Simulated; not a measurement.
**7Li NMR of paramagnetic Li2VCl4**

How far does V shift the 7Li and 35Cl resonances of Li2VCl4 at 320 K?

Program: an electronic-structure code. Level of theory: DFT, PBEsol+U, plane-wave PAW, default files (PAW set soft_2), collinear spin, scalar-relativistic. Results are calculated unless marked as measured.

## (1) The starting structure

The structure is orthorhombic, space group Imma (No. 74). Conventional cell: a = 7.261 Å, b = 7.375 Å, c = 10.366 Å, α = 90.00°, β = 90.00°, γ = 90.00°. Nearest to V lie 6 Cl at 2.48 to 2.51 Å. Nearest to Cl lie 2 Li at 2.42 to 2.58 Å and 2 V at 2.51 Å. Nearest to Cl lie 3 Li at 2.33 to 2.51 Å and 1 V at 2.48 Å. Nearest to Li lie 6 Cl at 2.51 to 2.58 Å. Nearest to Li lie 4 Cl at 2.33 to 2.42 Å. Farther neighbours and most contacts between anions are not listed.

The cell is a computed entry of the Materials Project; it need not be the form that is stable at ambient conditions. The atoms were relaxed beforehand at this level of theory at fixed cell, with all moments parallel.

## (2) Saturated spin state

The hyperfine field is read from the state with all V moments parallel, which stands for the saturated paramagnet. A Hubbard U holds the open shell closer to the ion than the plain functional does, which changes how much spin reaches the ligands.

input.yaml

```yaml
crystal:
  lattice:
    - [-3.6306935013, 3.6872523671, 5.183218879]
    - [3.6306935013, -3.6872523671, 5.183218879]
    - [3.6306935013, 3.6872523671, -5.183218879]
  atoms:
    - { symbol: V, position: [0.5, 0.0, 0.5], spin: 3.0 }
    - { symbol: V, position: [0.0, 0.0, 0.0], spin: 3.0 }
    - { symbol: Cl, position: [0.2485702154, 0.2331020966, 0.4845318812] }
    - { symbol: Cl, position: [0.7773511107, 0.7613809508, 0.0159701599] }
    - { symbol: Cl, position: [0.2485702154, 0.7640383342, 0.0154681188] }
    - { symbol: Cl, position: [0.2454107909, 0.7613809508, 0.4840298401] }
    - { symbol: Cl, position: [0.7545892091, 0.2386190492, 0.5159701599] }
    - { symbol: Cl, position: [0.2226488893, 0.2386190492, 0.9840298401] }
    - { symbol: Cl, position: [0.7514297846, 0.2359616658, 0.9845318812] }
    - { symbol: Cl, position: [0.7514297846, 0.7668979034, 0.5154681188] }
    - { symbol: Li, position: [0.0, 0.5, 0.0] }
    - { symbol: Li, position: [0.0, 0.0, 0.5] }
    - { symbol: Li, position: [0.6096448546, 0.3596448546, 0.25] }
    - { symbol: Li, position: [0.3903551454, 0.6403551454, 0.75] }
magnetization:
  spin_polarized: true
kpoints:
  mp_grid: { grid: [4, 4, 4] }
scf:
  lower_state_search: "off"
  occupations: { method: fermi_dirac, width: 0.02 }
hamiltonian:
  xc: pbesol
  hubbard: [{ species: V, l: d, u_eff: 3.25 }]
output:
  efg:
    contact_densities: true
    quadrupole_moments_barn: { V: -0.052, Cl: -0.08112, Li: -0.0401 }
  forces: false
  write_density: true
  write_potential: true
  elf: true
  volumetric_format: npy
```

Started as:

```
$ dft run input.yaml --threads 4 --pin off --max-ram 8192MiB --backend cpu --events-out ev --progress --plain --runs-dir out
```

Numbers of over 12 decimals in the logs are rounded to 6 here.

Output:

```text
[a pick of lines, long numbers rounded; other set-up, energy and force rows are left out]
Functional definition: PBEsol
Crystal: 14 atoms, lattice volume = 277.557 Å³
Basis set: ecut = 420 eV, 5449 PW (Γ)
Symmetry: 8 space group operations
Magnetic group: BNS 74.554 (UNI 652), of the structure as read, at distance tolerance 6.5e-5 Å
k-points: 18 of 64
Functional: x = pbesol(κ = 0.804, μ = 0.123457), c = pbesol(β = 0.046)
SCF iter   1: F=—  HF=-15104.237386 eV  |F-HF|=—  |Δ(HF+E_count)|=         —  Δρ=1.23e-1 (↑1.23e-1 ↓6.36e-2)  dr2=1.56e2  dr2_m=2.52e0  M=6.228 μB ∫|m|=8.417 μB  β_m=0.30  ethr=3.10e-3  ⟨swp⟩=7.0  Hψ=9235  notcnv=0  defer=42
preconditioner: auto → Kerker (q_TF=auto, 2.278 Å⁻¹)  [metal: Δε(μ)=0.020 eV  Ē_g=9.688 eV  σ=0.020 eV  W_gap=0.24  n_scr=58 (ndim 8)  ℏωp=18.6 eV  f_vac=0.001  D(μ)=7.35/eV (n_scr^D=58)]
SCF iter   2: F=—  HF=-15086.873177 eV  |F-HF|=—  |Δ(HF+E_count)|=    1.74e1  Δρ=2.60e-2 (↑2.60e-2 ↓1.20e-2)  dr2=6.29e0  dr2_m=3.26e-1  M=6.000 μB ∫|m|=7.263 μB  β_m=0.30  ethr=3.10e-3  ⟨swp⟩=3.8  Hψ=5346  notcnv=0  defer=255
preconditioner: auto → Resta (q_TF=auto, 2.278 Å⁻¹)  ε∞=3.9  [insulator: Δε(μ)=0.800 eV  Ē_g=10.973 eV  σ=0.020 eV  W_gap=1.00  n_scr=58 (ndim 8)  ℏωp=18.6 eV  f_vac=0.000  D(μ)=0.00/eV (n_scr^D=0)  ε∞_Penn≈3.9]
SCF iter   3: F=—  HF=-15086.792440 eV  |F-HF|=—  |Δ(HF+E_count)|=   8.07e-2  Δρ=1.98e-2 (↑1.98e-2 ↓8.18e-3)  dr2=2.05e0  dr2_m=2.28e-1  M=6.000 μB ∫|m|=6.918 μB  β_m=0.30  ethr=3.10e-3  ⟨swp⟩=2.7  Hψ=3053  notcnv=0  defer=344
SCF iter   4: F=—  HF=-15087.030281 eV  |F-HF|=—  |Δ(HF+E_count)|=   2.38e-1  Δρ=1.04e-2 (↑1.04e-2 ↓5.77e-3)  dr2=2.01e-1  dr2_m=1.41e-1  M=6.000 μB ∫|m|=6.651 μB  β_m=0.30  ethr=2.18e-3  ⟨swp⟩=3.2  Hψ=4201  notcnv=0  defer=365
SCF iter   5: F=—  HF=-15087.486284 eV  |F-HF|=—  |Δ(HF+E_count)|=   4.56e-1  Δρ=8.09e-3 (↑8.09e-3 ↓4.21e-3)  dr2=1.22e-1  dr2_m=8.31e-2  M=6.000 μB ∫|m|=6.591 μB  β_m=0.65  ethr=2.13e-4  ⟨swp⟩=2.7  Hψ=2727  notcnv=0  defer=377
SCF iter   6: F=—  HF=-15088.027484 eV  |F-HF|=—  |Δ(HF+E_count)|=   5.41e-1  Δρ=1.16e-3 (↑1.16e-3 ↓6.91e-4)  dr2=8.15e-3  dr2_m=6.20e-4  M=6.000 μB ∫|m|=6.429 μB  β_m=0.68  ethr=1.30e-4  ⟨swp⟩=4.3  Hψ=4750  notcnv=0  defer=366
SCF iter   7: F=—  HF=-15088.029782 eV  |F-HF|=—  |Δ(HF+E_count)|=   2.30e-3  Δρ=5.48e-4 (↑5.48e-4 ↓3.00e-4)  dr2=1.96e-3  dr2_m=2.45e-4  M=6.000 μB ∫|m|=6.411 μB  β_m=0.73  ethr=8.67e-6  ⟨swp⟩=2.7  Hψ=4327  notcnv=0  defer=361
SCF iter   8: F=—  HF=-15088.031263 eV  |F-HF|=—  |Δ(HF+E_count)|=   1.48e-3  Δρ=1.88e-4 (↑1.85e-4 ↓1.88e-4)  dr2=4.77e-4  dr2_m=2.92e-5  M=6.000 μB ∫|m|=6.403 μB  β_m=0.86  ethr=2.08e-6  ⟨swp⟩=2.2  Hψ=3179  notcnv=0  defer=361
SCF iter   9: F=—  HF=-15088.031938 eV  |F-HF|=—  |Δ(HF+E_count)|=   6.75e-4  Δρ=6.23e-5 (↑6.23e-5 ↓4.03e-5)  dr2=5.28e-5  dr2_m=1.43e-6  M=6.000 μB ∫|m|=6.395 μB  β_m=0.88  ethr=5.08e-7  ⟨swp⟩=2.0  Hψ=3058  notcnv=0  defer=361
SCF iter  10: F=—  HF=-15088.032013 eV  |F-HF|=—  |Δ(HF+E_count)|=   7.47e-5  Δρ=1.36e-5 (↑1.36e-5 ↓1.11e-5)  dr2=2.65e-6  dr2_m=6.06e-8  M=6.000 μB ∫|m|=6.394 μB  β_m=0.94  ethr=5.62e-8  ⟨swp⟩=2.0  Hψ=3354  notcnv=0  defer=361
iter 11 met the thresholds in force, and the SCF goes on: an eigenvalue changes by 0.51 meV, over its tolerance of 0.50 meV (output.eigenvalues, Limitations)
SCF iter  11: F=-15088.032020 eV  HF=-15088.032020 eV  |F-HF|=1.64e-7  |Δ(HF+E_count)|=   7.08e-6  Δρ=4.35e-6 (↑4.35e-6 ↓1.73e-6)  dr2=9.99e-8  dr2_m=1.33e-8  M=6.000 μB ∫|m|=6.394 μB  β_m=0.97  ethr=1.06e-10  ⟨swp⟩=13.8  Hψ=12813  notcnv=0
iter 12 met the thresholds in force, and the SCF goes on: an eigenvalue changes by 0.10 meV, over its tolerance of 0.06 meV (output.eigenvalues, Limitations)
SCF iter  12: F=-15088.032020 eV  HF=-15088.032020 eV  |F-HF|=1.10e-8  |Δ(HF+E_count)|=   2.30e-7  Δρ=1.61e-6 (↑1.61e-6 ↓5.56e-7)  dr2=7.96e-9  dr2_m=1.47e-9  M=6.000 μB ∫|m|=6.394 μB  β_m=1.00  ethr=1.06e-10  ⟨swp⟩=2.0  Hψ=6876  notcnv=0
SCF iter  13: F=-15088.032020 eV  HF=-15088.032020 eV  |F-HF|=8.85e-9  |Δ(HF+E_count)|=   2.16e-8  Δρ=1.63e-6 (↑1.63e-6 ↓5.15e-7)  dr2=1.31e-8  dr2_m=1.16e-9  M=6.000 μB ∫|m|=6.394 μB  ethr=8.47e-12  ⟨swp⟩=1.0  Hψ=6083  notcnv=0
SCF 1 converged in 13 iterations: F = -15088.032020 eV  dr2 = 1.31e-8
SCF converged after 13 iterations
an eigenvalue changed by more than its tolerance at an iteration that met the thresholds in force, so the SCF went on 2 times, its first undamped step at iteration 12: the last check found none over its tolerance
Magnetization: 6.0000 μB (50.0000 up, 44.0000 down)
Absolute magnetization: 6.3870 μB (∫|ρ↑−ρ↓|, with the PAW one-centre terms)
Per-site moments (μB) at R_I (Å): [(2.482740, 1.021528), (2.482740, 1.021528), (-0.010357, 0.999938), (-0.00408021, 0.960436), (-0.010357, 0.999938), (-0.00408021, 0.960436), (-0.00408021, 0.960436), (-0.00408021, 0.960436), (-0.010357, 0.999938), (-0.010357, 0.999938), (0.00257491, 1.034378), (0.00257491, 1.034378), (0.00357153, 0.960436), (0.00357153, 0.960436)]
Free energy (F): -15088.032020 eV
Fermi energy:    5.395590 eV
--- PAW observables at the nuclei: V_zz in 10²¹ V/m², potentials from the cell's mean, atoms counted from 1 ---
  atom   1  V  V_zz =    -1.582156   η = 0.2976   by run symmetry: allowed   C_q = +1.9893 MHz
            electrostatic potential = -2685.729657 V   contact ρ = 65826.014402 e/Å³   contact ρ_s (e/Å³): all electrons -2.065522, valence +2.322227
  atom   2  V  V_zz =    -1.582156   η = 0.2976   by run symmetry: allowed   C_q = +1.9893 MHz
            electrostatic potential = -2685.729657 V   contact ρ = 65826.014402 e/Å³   contact ρ_s (e/Å³): all electrons -2.065522, valence +2.322227
  atom   3  Cl V_zz =    -5.438976   η = 0.0362   by run symmetry: allowed   C_q = +10.6684 MHz
            electrostatic potential = -1773.114308 V   contact ρ = 24015.974733 e/Å³   contact ρ_s (e/Å³): all electrons -0.187735, valence -0.191460
  atom   4  Cl V_zz =    +5.194038   η = 0.5238   by run symmetry: allowed   C_q = -10.1880 MHz
            electrostatic potential = -1773.591065 V   contact ρ = 24015.698612 e/Å³   contact ρ_s (e/Å³): all electrons -0.093647, valence -0.094529
  atom   5  Cl V_zz =    -5.438976   η = 0.0362   by run symmetry: allowed   C_q = +10.6684 MHz
            electrostatic potential = -1773.114308 V   contact ρ = 24015.974733 e/Å³   contact ρ_s (e/Å³): all electrons -0.187735, valence -0.191460
  atom   6  Cl V_zz =    +5.194038   η = 0.5238   by run symmetry: allowed   C_q = -10.1880 MHz
            electrostatic potential = -1773.591065 V   contact ρ = 24015.698612 e/Å³   contact ρ_s (e/Å³): all electrons -0.093647, valence -0.094529
  atom   7  Cl V_zz =    +5.194038   η = 0.5238   by run symmetry: allowed   C_q = -10.1880 MHz
            electrostatic potential = -1773.591065 V   contact ρ = 24015.698612 e/Å³   contact ρ_s (e/Å³): all electrons -0.093647, valence -0.094529
  atom   8  Cl V_zz =    +5.194038   η = 0.5238   by run symmetry: allowed   C_q = -10.1880 MHz
            electrostatic potential = -1773.591065 V   contact ρ = 24015.698612 e/Å³   contact ρ_s (e/Å³): all electrons -0.093647, valence -0.094529
  atom   9  Cl V_zz =    -5.438976   η = 0.0362   by run symmetry: allowed   C_q = +10.6684 MHz
            electrostatic potential = -1773.114308 V   contact ρ = 24015.974733 e/Å³   contact ρ_s (e/Å³): all electrons -0.187735, valence -0.191460
  atom  10  Cl V_zz =    -5.438976   η = 0.0362   by run symmetry: allowed   C_q = +10.6684 MHz
            electrostatic potential = -1773.114308 V   contact ρ = 24015.974733 e/Å³   contact ρ_s (e/Å³): all electrons -0.187735, valence -0.191460
  atom  11  Li V_zz =    +0.054394   η = 0.1337   by run symmetry: allowed   C_q = -0.0527 MHz
            electrostatic potential = -165.783397 V   contact ρ = 92.841527 e/Å³   contact ρ_s (e/Å³): all electrons +0.017841, valence +0.017503
  atom  12  Li V_zz =    +0.054394   η = 0.1337   by run symmetry: allowed   C_q = -0.0527 MHz
            electrostatic potential = -165.783397 V   contact ρ = 92.841527 e/Å³   contact ρ_s (e/Å³): all electrons +0.017841, valence +0.017503
  atom  13  Li V_zz =    -0.041128   η = 0.6496   by run symmetry: allowed   C_q = +0.0399 MHz
            electrostatic potential = -165.685519 V   contact ρ = 92.916708 e/Å³   contact ρ_s (e/Å³): all electrons +0.015738, valence +0.015539
  atom  14  Li V_zz =    -0.041128   η = 0.6496   by run symmetry: allowed   C_q = +0.0399 MHz
            electrostatic potential = -165.685519 V   contact ρ = 92.916708 e/Å³   contact ρ_s (e/Å³): all electrons +0.015738, valence +0.015539
--- Band table (eV; the first three rows and the last of 36) ---
  k-point 0 ↑: bands = ["-59.6622", "-59.6613", "-40.4586", "-40.4585", "-40.2931", "-40.2920", "-33.6959", "-33.6750", "-33.6660", "-33.6625", "-33.6315", "-33.6294", "-11.4411", "-10.9514", "-10.8801", "-10.7620", "-10.4955", "-10.4872", "-10.4850", "-10.3391", "-1.4711", "-1.3163", "-0.9615", "-0.8273", "-0.7531", "-0.5050", "-0.4585", "0.7665", "0.8008", "0.8173", "0.8196", "0.8720", "0.9478", "0.9708", "1.1829", [...]
  k-point 1 ↑: bands = ["-59.6620", "-59.6614", "-40.4586", "-40.4585", "-40.2929", "-40.2922", "-33.6928", "-33.6781", "-33.6655", "-33.6630", "-33.6312", "-33.6298", "-11.3482", "-10.9898", "-10.8912", "-10.8077", "-10.5037", "-10.5019", "-10.4585", "-10.3720", "-1.2175", "-1.0377", "-0.7307", "-0.6716", "-0.5989", "-0.3495", "-0.3136", "0.4129", "0.5035", "0.5880", "0.7743", "0.8110", "0.8373", "0.9636", "0.9977", [...]
  k-point 2 ↑: bands = ["-59.6617", "-59.6617", "-40.4586", "-40.4586", "-40.2925", "-40.2925", "-33.6855", "-33.6855", "-33.6642", "-33.6642", "-33.6305", "-33.6305", "-11.1372", "-11.1372", "-10.8862", "-10.8862", "-10.5088", "-10.5088", "-10.4203", "-10.4203", "-0.7787", "-0.7787", "-0.3155", "-0.3155", "-0.1880", "-0.1880", "-0.0528", "-0.0528", "0.0614", "0.0614", "0.5197", "0.5197", "0.8211", "0.8211", "0.9953" [...]
  k-point 17 ↓: bands = ["-57.0746", "-57.0735", "-40.4547", "-40.4546", "-40.2905", "-40.2894", "-31.1495", "-31.1246", "-31.0943", "-31.0893", "-31.0601", "-31.0576", "-11.2519", "-10.9614", "-10.8776", "-10.7607", "-10.6553", "-10.5354", "-10.4984", "-10.2760", "-0.6885", "-0.4875", "-0.3369", "0.0063", "0.0949", "0.3305", "0.3650", "0.4051", "0.4958", "0.5509", "0.5642", "0.6550", "0.8107", "0.9223", "0.9767", "1 [...]
Occupation matrices written to <dir>
```

Wall time 24 s (4 threads of Arm Neoverse V1, shared host); peak memory 1.2 GiB; 91 s of CPU time.

The cell holds 6.00 μB on 2 V, so S = 1.50. The contact field is B = (2μ₀/3) μB ρ_s, 7.769 T for 1 e/Å³, and A_iso = γB/(2πS) sums over all ions. The valence part leaves out the polarisation of the shells that the files keep in the core (H has none; for Li and Na most or all inner electrons count as valence):

```
 site  atom  atoms in cell                            links to V  field (T)  valence part (T)  A_iso (MHz)
Li(1)    11              2    4 V through links of 92 to 95° (8)      0.139             0.136         1.53
Li(2)    13              2  6 V through links of 120 to 122° (6)      0.122             0.121         1.35
Cl(1)     3              4               bonded to 2 V at 2.51 Å      -1.46             -1.49        -4.06
Cl(2)     4              4               bonded to 1 V at 2.48 Å     -0.728            -0.734        -2.03
```

Spin density in the bc plane of the conventional cell at fractional x = 0.000, with atoms of V and Cl and Li within 0.2 Å of it.

Ten even steps from '_' (0.0 e/Å³) to '@' (2.8 e/Å³), each cell a mean:
```
##==..__________..==##**::____________::**
__..______________..______________________
__________________________________________
__________________________________________
__________________________________________
__________________________________________
__________________________________________
__________________________________________
__________________________________________
__________________________________________
__________________________________________
__________________________________________
__________________________________________
__________________________________________
__________________________________________
__________________________________________
__________________________________________
__________________________________________
__________________________________________
__________________________________________
__________________________________________
__________________________________________
::::..__________..::::::..____________..::
@@++..__________..++@@##--____________--%%
```
Columns run along b (7.4 Å), rows up along c (10.4 Å), edges of the conventional cell, whose origin can differ from the input's. Atoms in or near the plane, at fractional coordinates: V at (0.00, 0.00), V at (0.50, 0.00), Cl at (0.52, 0.76), Cl at (0.98, 0.76), Cl at (0.02, 0.24), Cl at (0.48, 0.24), Li at (0.75, 0.36), Li at (0.25, 0.64).

(Continued in part 2 of 2.)

[Logs are printed without paths, hosts, clocks, repeated set-up lines and the standing remarks that a program may print on its own settings, such as how far it seeks lower states.]

[Hosts, paths, dates, database ids (printed as entryN), source tags and the programs' standing remarks are cut or masked in the printed files.]
